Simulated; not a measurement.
## Cost against accuracy in the optics of HfB2

Settings are changed, step by step, from a base run on HfB2.

Calculated with an electronic-structure code; DFT, PBE, plane-wave PAW, default files, scalar-relativistic, independent-particle optical response without local fields.

## 1. The structure

It takes space group P6/mmm (No. 191, hexagonal). Conventional cell: a = 3.140 Å, b = 3.140 Å, c = 3.480 Å, α = 90.00°, β = 90.00°, γ = 120.00°. Hf has 12 B at 2.51 Å nearest. Nearest to B lie 3 B at 1.81 Å and 6 Hf at 2.51 Å. Farther neighbours are not listed.

## 2. Spectrum

The spectrum is a sum over vertical transitions between filled and empty bands at the fixed density, so many empty bands are needed.

File input.yaml:

```yaml
crystal:
  lattice:
    - [3.14, 0.0, 0.0]
    - [-1.57, 2.7193197679, 0.0]
    - [0.0, 0.0, 3.48]
  atoms:
    - { symbol: Hf, position: [0.0, 0.0, 0.0] }
    - { symbol: B, position: [0.6666666667, 0.3333333333, 0.5] }
    - { symbol: B, position: [0.3333333333, 0.6666666667, 0.5] }
kpoints:
  mp_grid: { grid: [11, 11, 9] }
scf:
  occupations: { method: fermi_dirac, width: 0.05 }
hamiltonian:
  xc: pbe
  pseudopotentials: { kind: paw }
output:
  optics:
    e_range: [0, 20]
    de: 0.05
    sigma: 0.1
    drude_damping: 0.03
    nscf_kmesh: { grid: [12, 12, 10] }
    bands: { spectra_wanted_up_to: 20 }
```

Launch:

```
$ dft run input.yaml --threads 4 --pin off --max-ram 8192MiB --backend cpu --events-out ev --progress --plain --runs-dir out
```

Numbers of over 12 decimals in the logs are rounded to 6 here.

The log of the run:

```text
[...]
Crystal: 3 atoms, lattice volume = 29.715 Å³
Basis set: ecut = 420 eV, 563 PW (Γ)
Bands: 20, of which v1, the nominal top of the filled ones, is band 16 counted from 1 (15 counted from 0)
[...]
Space group: P6/mmm (ITA 191), of the structure as read, at distance tolerance 3.1e-5 Å
k-points: 80 of 1089
[...]
preconditioner: auto → none  [insulator: Δε(μ)=0.162 eV  Ē_g=17.457 eV  σ=0.050 eV  W_gap=0.54  n_scr=8 (ndim 8)  ℏωp=37.3 eV  f_vac=0.000  D(μ)=0.15/eV (n_scr^D=0)  ε∞_Penn≈5.6]
[...]
SCF 1 converged in 8 iterations: F = -16036.219134 eV  dr2 = 6.25e-13
[...]
SCF converged after 8 iterations
Free energy (F): -16036.219134 eV
[...]
Fermi energy:    20.486705 eV
[...]
(head of the table of spectra)
# intraband_term = drude
# n_periodic_directions = 3
# eps1_interband_at_0(xx yy zz xy xz yz) = 63.597260 63.597260 56.896924 0.000000 0.000000 0.000000
# eps1_interband_at_0_completed(xx yy zz) = 63.653435 63.653435 56.954345
# k_sum = mesh_cells
# eps2_relative_error = 0.0012
# drude_weight_relative_error = 0.0042
# eps1_interband_at_0_relative_error = 0.0125
# f_sum_interband_n_eff(xx yy zz) = 17.336193 17.336193 17.269736
# f_sum_interband_n_eff_momentum_only(xx yy zz) = 15.567885 15.567885 15.528866
# fermi_ev = 20.574690
# fermi_mp_grid = 12 12 10
# fermi_mp_shift = 0 0 0
# occupation_method = fermi_dirac
# smearing_width_ev = 5e-2
# drude_damping_ev = 3e-2
# drude_plasma_energy_squared_ev2(xx yy zz xy xz yz) = 22.486392 22.486392 20.298184 0.000000 0.000000 0.000000
# drude_plasma_energy_ev(xx yy zz) = 4.741982 4.741982 4.505351
# f_sum_intraband_n_eff(xx yy zz) = 0.484590 0.484590 0.437433
# f_sum_n_eff(xx yy zz) = 17.820783 17.820783 17.707169 of n_electrons = 32.000000
```

It took 2.4 min on 4 threads of Arm Neoverse V1, shared host; peak memory 1.1 GiB.

Read-outs, printed or worked out from the files:

| Property | Result |
| --- | --- |
| main peak of the optical conductivity above 1 eV, first axis | 8.687 eV |
| Drude plasma energy, first axis | 4.742 eV |
| bands summed | 38 |
| spectra valid up to | 31.41 eV |
| program's estimate of the k-sum error in Im epsilon | 0.12 % |
| electrons in the f-sum | 17.82 |

Table of Im ε by photon energy; read off at these points:

| photon energy (eV) | E ∥ x or y | E ∥ z |
| --- | --- | --- |
| 0.50 | 24.4 | 20.9 |
| 1.00 | 28.1 | 24.7 |
| 1.10 | 28.3 | 25.1 |
| 1.50 | 26.7 | 27.5 |
| 2.00 | 21.5 | 22.3 |
| 2.50 | 19.6 | 20.3 |
| 3.00 | 13.8 | 15.4 |
| 3.50 | 11.9 | 12.9 |
| 4.00 | 11.2 | 13.3 |
| 4.50 | 9.23 | 13.5 |
| 5.00 | 8.28 | 7.62 |
| 5.50 | 10.1 | 7.86 |
| 6.00 | 8.06 | 6.82 |
| 6.50 | 7.67 | 7.07 |
| 7.00 | 7.20 | 6.99 |
| 7.50 | 7.30 | 7.68 |
| 8.00 | 7.79 | 8.36 |
| 8.50 | 8.60 | 9.11 |
| 8.65 | 9.70 | 9.30 |
| 9.00 | 8.04 | 7.87 |
| 9.50 | 8.26 | 6.22 |
| 10.00 | 7.72 | 8.36 |
| 10.50 | 5.55 | 5.79 |
| 11.00 | 6.16 | 6.68 |
| 11.50 | 4.05 | 3.63 |
| 12.00 | 2.94 | 2.66 |
| 12.50 | 2.56 | 2.19 |
| 13.00 | 2.27 | 1.89 |
| 13.50 | 2.11 | 1.55 |
| 14.00 | 1.82 | 1.53 |
| 14.50 | 1.69 | 1.33 |
| 15.00 | 1.38 | 1.11 |
| 15.50 | 1.14 | 0.999 |
| 16.00 | 1.04 | 0.924 |
| 16.50 | 1.01 | 0.806 |
| 17.00 | 0.906 | 0.681 |
| 17.50 | 0.888 | 0.653 |
| 18.00 | 0.782 | 0.697 |
| 18.50 | 0.698 | 0.668 |
| 19.00 | 0.681 | 0.687 |
| 19.50 | 0.565 | 0.584 |
| 20.00 | 0.509 | 0.495 |

The Im ε (E ∥ x or y) has a distinct peak at 1.1 eV. 

## 3. Functional LDA

Another local or semilocal functional on the same cell shows how much of the result is the choice of functional.

This step: DFT, LDA, plane-wave PAW, default files, scalar-relativistic, independent-particle optical response without local fields.

input.yaml, as its differences from that of step 2:

```diff
@@ -14,3 +14,3 @@
 hamiltonian:
-  xc: pbe
+  xc: lda
   pseudopotentials: { kind: paw }
```

The log of the run:

```text
[...]
Crystal: 3 atoms, lattice volume = 29.715 Å³
Basis set: ecut = 420 eV, 563 PW (Γ)
Bands: 20, of which v1, the nominal top of the filled ones, is band 16 counted from 1 (15 counted from 0)
[...]
k-points: 80 of 1089
[...]
SCF 1 converged in 9 iterations: F = -15779.661989 eV  dr2 = 8.24e-14
[...]
SCF converged after 9 iterations
Free energy (F): -15779.661989 eV
[...]
Fermi energy:    20.152222 eV
[...]
(head of the table of spectra)
# intraband_term = drude
# n_periodic_directions = 3
[...]
# eps1_interband_at_0_completed(xx yy zz) = 65.021856 65.021856 57.649510
# k_sum = mesh_cells
# eps2_relative_error = 0.0012
# drude_weight_relative_error = 0.0040
# eps1_interband_at_0_relative_error = 0.0130
# f_sum_interband_n_eff(xx yy zz) = 17.412162 17.412162 17.368414
# f_sum_interband_n_eff_momentum_only(xx yy zz) = 15.608509 15.608509 15.583277
# fermi_ev = 20.232237
# fermi_mp_grid = 12 12 10
# fermi_mp_shift = 0 0 0
# occupation_method = fermi_dirac
# smearing_width_ev = 5e-2
# drude_damping_ev = 3e-2
[...]
# drude_plasma_energy_ev(xx yy zz) = 4.705866 4.705866 4.461189
# f_sum_intraband_n_eff(xx yy zz) = 0.477237 0.477237 0.428900
# f_sum_n_eff(xx yy zz) = 17.889398 17.889398 17.797314 of n_electrons = 32.000000
```

The job ended after 2.5 min (4 threads; peak memory 1.1 GiB; 10 min of CPU time).

Read-outs, printed or worked out from the files:

```
main peak of the optical conductivity above 1 eV, first axis : 8.606 eV
Drude plasma energy, first axis                              : 4.706 eV
bands summed                                                 : 39
spectra valid up to                                          : 32.28 eV
electrons in the f-sum                                       : 17.89
```

The runs together, line E ∥ x or y. Im ε, E ∥ x or y against photon energy; read off at these points:

| photon energy (eV) | base run | functional LDA |
| --- | --- | --- |
| 0.50 | 24.4 | 25.0 |
| 1.00 | 28.1 | 28.7 |
| 1.10 | 28.3 | 28.8 |
| 1.50 | 26.7 | 27.2 |
| 2.00 | 21.5 | 21.6 |
| 2.50 | 19.6 | 19.3 |
| 3.00 | 13.8 | 13.7 |
| 3.50 | 11.9 | 11.8 |
| 4.00 | 11.2 | 11.2 |
| 4.50 | 9.23 | 9.34 |
| 5.00 | 8.28 | 8.36 |
| 5.50 | 10.1 | 9.80 |
| 6.00 | 8.06 | 8.04 |
| 6.50 | 7.67 | 7.84 |
| 7.00 | 7.20 | 7.10 |
| 7.50 | 7.30 | 7.28 |
| 8.00 | 7.79 | 7.60 |
| 8.50 | 8.60 | 9.58 |
| 8.65 | 9.70 | 9.71 |
| 9.00 | 8.04 | 7.69 |
| 9.50 | 8.26 | 8.81 |
| 10.00 | 7.72 | 7.87 |
| 10.50 | 5.55 | 5.94 |
| 11.00 | 6.16 | 5.79 |
| 11.50 | 4.05 | 3.84 |
| 12.00 | 2.94 | 2.94 |
| 12.50 | 2.56 | 2.63 |
| 13.00 | 2.27 | 2.30 |
| 13.50 | 2.11 | 2.17 |
| 14.00 | 1.82 | 1.84 |
| 14.50 | 1.69 | 1.72 |
| 15.00 | 1.38 | 1.35 |
| 15.50 | 1.14 | 1.13 |
| 16.00 | 1.04 | 1.05 |
| 16.50 | 1.01 | 1.03 |
| 17.00 | 0.906 | 0.897 |
| 17.50 | 0.888 | 0.901 |
| 18.00 | 0.782 | 0.776 |
| 18.50 | 0.698 | 0.679 |
| 19.00 | 0.681 | 0.675 |
| 19.50 | 0.565 | 0.575 |
| 20.00 | 0.509 | 0.499 |

The conductivity's main peak above 1 eV goes from 8.69 to 8.61 eV and the Drude plasma energy along the first axis goes from 4.74 to 4.71 eV, at about the same cost.

## 4. Functional r2SCAN

r2SCAN is a meta-GGA; through the kinetic-energy density it tends to open gaps somewhat over a GGA.

This step: DFT, r2SCAN, plane-wave PAW, default files, scalar-relativistic, independent-particle optical response without local fields.

input.yaml, as its differences from that of step 3:

```diff
@@ -14,3 +14,3 @@
 hamiltonian:
-  xc: lda
+  xc: r2scan
   pseudopotentials: { kind: paw }
```

The log of the run:

```text
[...]
Crystal: 3 atoms, lattice volume = 29.715 Å³
Basis set: ecut = 500 eV, 769 PW (Γ), exchange–correlation on 96×96×108 points (64 copies of the dense FFT grid, shifted against one another)
Bands: 20, of which v1, the nominal top of the filled ones, is band 16 counted from 1 (15 counted from 0)
[...]
k-points: 80 of 1089
[...]
SCF 1 converged in 9 iterations: F = -16049.385501 eV  dr2 = 6.78e-12
[...]
SCF converged after 9 iterations
Free energy (F): -16049.385501 eV
[...]
Fermi energy:    20.530935 eV
[...]
(head of the table of spectra)
# intraband_term = drude
# n_periodic_directions = 3
[...]
# eps1_interband_at_0_completed(xx yy zz) = 59.919512 59.919512 54.314729
# k_sum = mesh_cells
# eps2_relative_error = 0.0038
# drude_weight_relative_error = 0.0028
# eps1_interband_at_0_relative_error = 0.0213
# f_sum_interband_n_eff(xx yy zz) = 18.050465 18.050465 17.973649
# f_sum_interband_n_eff_momentum_only(xx yy zz) = 14.893704 14.893704 14.850413
# fermi_ev = 20.638921
# fermi_mp_grid = 12 12 10
# fermi_mp_shift = 0 0 0
# occupation_method = fermi_dirac
# smearing_width_ev = 5e-2
# drude_damping_ev = 3e-2
[...]
# drude_plasma_energy_ev(xx yy zz) = 4.871966 4.871966 4.660275
# f_sum_intraband_n_eff(xx yy zz) = 0.511520 0.511520 0.468034
# f_sum_n_eff(xx yy zz) = 18.561985 18.561985 18.441683 of n_electrons = 32.000000
```

Wall time 93 s (4 threads); peak memory 1.2 GiB; 6.1 min of CPU time.

Read-outs, printed or worked out from the files:

```
main peak of the optical conductivity above 1 eV, first axis : 9.337 eV
Drude plasma energy, first axis                              : 4.872 eV
bands summed                                                 : 37
spectra valid up to                                          : 32.01 eV
program's estimate of the k-sum error in Im epsilon          : 0.38 %
electrons in the f-sum                                       : 18.56
```

The runs together, line E ∥ x or y. Im ε, E ∥ x or y against photon energy; read off at these points:

| photon energy (eV) | base run | functional r2SCAN |
| --- | --- | --- |
| 0.50 | 24.4 | 23.0 |
| 1.00 | 28.1 | 26.0 |
| 1.10 | 28.3 | 26.5 |
| 1.50 | 26.7 | 25.3 |
| 2.00 | 21.5 | 21.2 |
| 2.50 | 19.6 | 18.5 |
| 3.00 | 13.8 | 14.1 |
| 3.50 | 11.9 | 11.8 |
| 4.00 | 11.2 | 10.7 |
| 4.50 | 9.23 | 10.1 |
| 5.00 | 8.28 | 7.68 |
| 5.50 | 10.1 | 8.13 |
| 6.00 | 8.06 | 8.74 |
| 6.50 | 7.67 | 7.57 |
| 7.00 | 7.20 | 7.17 |
| 7.50 | 7.30 | 6.85 |
| 8.00 | 7.79 | 7.00 |
| 8.50 | 8.60 | 7.36 |
| 8.65 | 9.70 | 7.49 |
| 9.00 | 8.04 | 7.62 |
| 9.50 | 8.26 | 8.09 |
| 10.00 | 7.72 | 7.62 |
| 10.50 | 5.55 | 7.25 |
| 11.00 | 6.16 | 5.24 |
| 11.50 | 4.05 | 5.72 |
| 12.00 | 2.94 | 4.46 |
| 12.50 | 2.56 | 3.14 |
| 13.00 | 2.27 | 2.59 |
| 13.50 | 2.11 | 2.27 |
| 14.00 | 1.82 | 2.06 |
| 14.50 | 1.69 | 1.93 |
| 15.00 | 1.38 | 1.66 |
| 15.50 | 1.14 | 1.59 |
| 16.00 | 1.04 | 1.28 |
| 16.50 | 1.01 | 1.09 |
| 17.00 | 0.906 | 0.975 |
| 17.50 | 0.888 | 0.959 |
| 18.00 | 0.782 | 0.855 |
| 18.50 | 0.698 | 0.818 |
| 19.00 | 0.681 | 0.748 |
| 19.50 | 0.565 | 0.724 |
| 20.00 | 0.509 | 0.593 |

The conductivity's main peak above 1 eV goes from 8.69 to 9.34 eV and the Drude plasma energy along the first axis goes from 4.74 to 4.87 eV, in 65 % of the base run's time.

## 5. Spin-orbit coupling

Does spin-orbit coupling matter here? It needs spinor wave functions, so it costs several times more.

This step: DFT, PBE, plane-wave PAW, default files, with spin-orbit coupling, independent-particle optical response without local fields.

input.yaml, as its differences from that of step 4:

```diff
@@ -14,4 +14,7 @@
 hamiltonian:
-  xc: r2scan
-  pseudopotentials: { kind: paw }
+  xc: pbe
+  pseudopotentials: { kind: paw_fr }
+magnetization:
+  noncollinear: true
+  spin_orbit: true
 output:
```

The log of the run:

```text
Engine: dft, aarch64-unknown-linux-gnu
Pseudopotentials: kind: paw_fr
Pseudopotential: Hf, paw_fr, valence charge 26, recommended cutoff 420 eV (normal), Hf.paw#standard-fr
Pseudopotential: B, paw_fr, valence charge 3, recommended cutoff 420 eV (normal), B.paw#standard-fr
Functional definition: PBE
  parameter kappa = 0.804
  parameter beta = 0.066725
  exchange = pbe_x(kappa = kappa, mu = beta*pi^2/3)
  correlation = pbe_c(beta = beta)
non-collinear run that drives no moment, with spin-orbit: no starting moment large enough to seed its density (crystal.atoms[].spin), no starting occupations that ask for one, no magnetisation constraint and no magnetic field, so the semilocal B_xc is pinned to zero
Crystal: 3 atoms, lattice volume = 29.715 Å³
Basis set: ecut = 420 eV, 563 PW (Γ)
Bands: 40, of which v1, the nominal top of the filled ones, is band 32 counted from 1 (31 counted from 0)
Symmetry: 24 space group operations + 24 with time reversal
Magnetic group: BNS 191.234 (UNI 1464), of the structure as read, at distance tolerance 3.1e-5 Å
k-points: 80 of 1089
Projection manifold: j_resolved (fully-relativistic pseudo-atomic orbitals)
Non-local potential: Hf, projectors of the file, l = 0: 3, l = 1: 4, l = 2: 4, l = 3: 6
Non-local potential: B, projectors of the file, l = 0: 2, l = 1: 4, l = 2: 2
PAW form: soft (Blöchl's): semilocal exchange-correlation on the pseudo side does not see the compensation charge
PAW one-centre angular grid: Hf, 590 points (default); XC on 64 Gauss nodes
PAW one-centre angular grid: B, 110 points (default); XC on 64 Gauss nodes
Initial density: superposition of atomic densities (chi_scale 0.1, normalization cell, long waves kept (reshape's long-wave potential 0.00 eV rms))
Initial wavefunctions: pseudopotential atomic-orbital guess
Functional: x = pbe(κ = 0.804, μ = 0.219515), c = pbe(β = 0.066725)
SCF iter   1: F=—  HF=-16055.551891 eV  |F-HF|=—  |Δ(HF+E_count)|=         —  Δρ=6.70e-2  dr2=2.04e0  dr2_m=0.00e0 (ungated)  ethr=3.10e-3  |M|=0.00e0 ∫|m|=0.00e0 μB  |m|>n=0.0e0 m-floor=0.0e0 τ_xc=0.0e0  β_m=0.30  ⟨swp⟩=4.4  Hψ=6509  notcnv=0  defer=18
preconditioner: auto → none  [metal: Δε(μ)=0.073 eV  Ē_g=16.763 eV  σ=0.050 eV  W_gap=0.35  n_scr=8 (ndim 8)  ℏωp=37.3 eV  f_vac=0.000  D(μ)=0.20/eV (n_scr^D=0)  sad-step TF]
SCF iter   2: F=—  HF=-16055.207625 eV  |F-HF|=—  |Δ(HF+E_count)|=   3.44e-1  Δρ=4.77e-2  dr2=1.04e0  dr2_m=0.00e0 (ungated)  ethr=3.10e-3  |M|=0.00e0 ∫|m|=0.00e0 μB  |m|>n=0.0e0 m-floor=0.0e0 τ_xc=0.0e0  β_m=0.62  ⟨swp⟩=2.0  Hψ=2138  notcnv=0  defer=204
SCF iter   3: F=—  HF=-16054.883589 eV  |F-HF|=—  |Δ(HF+E_count)|=   3.24e-1  Δρ=9.07e-3  dr2=1.60e-2  dr2_m=0.00e0 (ungated)  ethr=3.10e-3  |M|=0.00e0 ∫|m|=0.00e0 μB  |m|>n=0.0e0 m-floor=0.0e0 τ_xc=0.0e0  β_m=0.51  ⟨swp⟩=3.0  Hψ=2893  notcnv=0  defer=202
SCF iter   4: F=—  HF=-16054.848286 eV  |F-HF|=—  |Δ(HF+E_count)|=   3.53e-2  Δρ=3.16e-3  dr2=1.46e-3  dr2_m=0.00e0 (ungated)  ethr=5.02e-5  |M|=0.00e0 ∫|m|=0.00e0 μB  |m|>n=0.0e0 m-floor=0.0e0 τ_xc=0.0e0  β_m=0.75  ⟨swp⟩=2.1  Hψ=3319  notcnv=0  defer=196
SCF iter   5: F=—  HF=-16054.851671 eV  |F-HF|=—  |Δ(HF+E_count)|=   3.39e-3  Δρ=6.74e-4  dr2=1.46e-4  dr2_m=0.00e0 (ungated)  ethr=4.58e-6  |M|=0.00e0 ∫|m|=0.00e0 μB  |m|>n=0.0e0 m-floor=0.0e0 τ_xc=0.0e0  β_m=0.76  ⟨swp⟩=2.2  Hψ=2763  notcnv=0  defer=196
SCF iter   6: F=—  HF=-16054.851641 eV  |F-HF|=—  |Δ(HF+E_count)|=   2.96e-5  Δρ=1.32e-4  dr2=7.71e-6  dr2_m=0.00e0 (ungated)  ethr=4.55e-7  |M|=0.00e0 ∫|m|=0.00e0 μB  |m|>n=0.0e0 m-floor=0.0e0 τ_xc=0.0e0  β_m=0.77  ⟨swp⟩=2.0  Hψ=2780  notcnv=0  defer=196
SCF iter   7: F=—  HF=-16054.851638 eV  |F-HF|=—  |Δ(HF+E_count)|=   3.02e-6  Δρ=2.73e-5  dr2=3.60e-7  dr2_m=0.00e0 (ungated)  ethr=2.41e-8  |M|=0.00e0 ∫|m|=0.00e0 μB  |m|>n=0.0e0 m-floor=0.0e0 τ_xc=0.0e0  β_m=0.73  ⟨swp⟩=2.0  Hψ=2129  notcnv=0  defer=196
SCF iter   8: F=—  HF=-16054.851639 eV  |F-HF|=—  |Δ(HF+E_count)|=   1.21e-6  Δρ=3.13e-6  dr2=3.53e-9  dr2_m=0.00e0 (ungated)  ethr=1.12e-9  |M|=0.00e0 ∫|m|=0.00e0 μB  |m|>n=0.0e0 m-floor=0.0e0 τ_xc=0.0e0  β_m=0.81  ⟨swp⟩=2.4  Hψ=2429  notcnv=0  defer=196
SCF iter   9: F=—  HF=-16054.851639 eV  |F-HF|=—  |Δ(HF+E_count)|=   1.08e-9  Δρ=3.70e-7  dr2=3.77e-11  dr2_m=0.00e0 (ungated)  ethr=1.10e-11  |M|=0.00e0 ∫|m|=0.00e0 μB  |m|>n=0.0e0 m-floor=0.0e0 τ_xc=0.0e0  β_m=0.86  ⟨swp⟩=2.0  Hψ=2596  notcnv=0  defer=196
SCF iter  10: F=-16054.851639 eV  HF=-16054.851639 eV  |F-HF|=0.00e0  |Δ(HF+E_count)|=  1.46e-11  Δρ=4.12e-8  dr2=1.82e-13  dr2_m=0.00e0 (ungated)  ethr=1.00e-12  |M|=0.00e0 ∫|m|=0.00e0 μB  |m|>n=0.0e0 m-floor=0.0e0 τ_xc=0.0e0  ⟨swp⟩=9.1  Hψ=5701  notcnv=0
SCF 1 converged in 10 iterations: F = -16054.851639 eV  dr2 = 1.82e-13
[...]
NSCF: frozen V_eff on 114 k-points
```

It took 18 min on 4 threads; peak memory 2.4 GiB.

Reading the cycles: dr2 is the Hartree energy of the density residual (eV), the measure of convergence; HF is the Harris–Foulkes estimate of the energy, which meets the free energy F at convergence.

The run was cut off at the time limit after its SCF cycle had converged; no result of it is taken.

## 6. Runs side by side

Missteps, static runs and runs along another axis are left out of this table.

Times are for 4 threads of Arm Neoverse V1, shared host. The runs compared:

| no. | run | Drude plasma energy, first axis (eV) | main peak of the optical conductivity above 1 eV, first axis (eV) | time | memory (GiB) |
| --- | --- | --- | --- | --- | --- |
| 1 | spectrum | 4.742 | 8.687 | 2.4 min | 1.1 |
| 2 | functional LDA | 4.706 | 8.606 | 2.5 min | 1.1 |
| 3 | functional r2SCAN | 4.872 | 9.337 | 93 s | 1.2 |

## 7. Summary of results

```
main peak of the optical conductivity above 1 eV, first axis : 8.69 eV
Drude plasma energy, first axis                              : 4.74 eV
```

In words: The Drude plasma energy along the first axis moves most in “functional r2SCAN” (+3 %). It changes by under 1 % in “functional LDA”. Along x the bare Drude plasma energy is 4.7 eV; Re ε first rises through zero at 0.83 eV, far lower, because interband transitions screen the carriers. Im ε is 27 there, so the loss peak at that energy is weak. Across the runs of step 6 the Drude plasma energy, first axis runs from 4.71 eV (functional LDA) to 4.87 eV (functional r2SCAN), while the wall time spans a factor of 1.6. In the base run ε includes the program's bounded estimate of what the bands above those summed add. The carriers' damping of 0.03 eV is typed, not computed; at 0.8 eV the carriers give 5 % of Im ε along the first axis; the rest comes from the sum over bands, which at low energy also holds close bands and the noise of the mesh. Spin-orbit coupling is left out of the base run although heavy atoms are present. The Fermi-Dirac width of 0.05 eV acts as an electron temperature of 580 K in the carriers' term. Besides steps told in other documents, this task had 1 step that ran out of time; those not told in a step above aren't shown.

[Logs are printed without paths, hosts, clocks, repeated set-up lines and the standing remarks that a program may print on its own settings, such as how far it seeks lower states.]

[Hosts, paths, dates, database ids (printed as entryN), source tags and the programs' standing remarks are cut or masked in the printed files.]
